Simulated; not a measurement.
### Structural relaxation of glassy Ba4.2Hf30.6O65.3 (216 atoms)

The cell holds 216 atoms: 9 Ba, 66 Hf and 141 O. Its edges and angles: a = 14.527 Å, b = 14.527 Å, c = 14.527 Å, α = 90.0°, β = 90.0°, γ = 90.0°. 216 atoms (9 Ba, 66 Zr, 141 O) placed at random at 5.15 g/cm^3, melted at 4500 K for 20 ps at fixed volume with the Morse and Coulomb pair potential with partial charges (Pedone, Malavasi, Menziani, Cormack and Segre, J. Phys. Chem. B 110, 11780 (2006)). Quenched from 4500 K to 300 K at 20 K/ps and fixed volume, held 5 ps. Then Zr was replaced by Hf (the potential has no terms for the new elements, so the cell is a start for a DFT relaxation).; then relaxed.

* method: Kohn-Sham DFT, RPBE, PAW (set soft_2), plane waves
* program: unnamed code
* settings of one run: cutoff 420 eV, 1×1×1 k-mesh, Gaussian occupations, smearing width 0.05 eV, threads 8, repeats 1×1×1
* cost: 3 runs, 60 min in all on 8 threads of Arm Neoverse V1, shared host (the runs of this entry)
* notes: One k-point samples the zone, so gaps and level spacings can miss the band edges. The program’s warnings: gemm arenas ram narrowed. Filled and empty levels are parted by 3.99 eV (at Γ alone); a semilocal functional tends to put such gaps too low. In a disordered cell it changes from sample to sample, and tail or defect levels can set it. Spin–orbit coupling is left out, which matters for the levels of the heavy elements.
* energy change in the relaxation: -61.7 meV/atom
* r.m.s. displacement: 0.357 Å
* largest displacement: 1.185 Å
* free energy per atom: -5429.0559 eV/atom
* pressure: 0.02833 GPa
* r.m.s. force component: 0.00587 eV/Å
* spacing of highest filled and lowest empty level: 3.993 eV
* wall time of the 3 DFT runs: 60 min

Relaxation lowers the energy by 61.7 meV/atom and moves atoms by 0.36 Å r.m.s.; the r.m.s. force component goes from 0.68 to 0.0059 eV/Å, the pressure goes from -1.6 to 0.028 GPa, and the gap from 2.90 to 3.99 eV. First to last step the energy falls by 13.328 eV; the largest move, 1.19 Å, is that of Hf15.

[Hosts, paths, dates, database ids (printed as entryN), source tags and the programs' standing remarks are cut or masked in the printed files.]
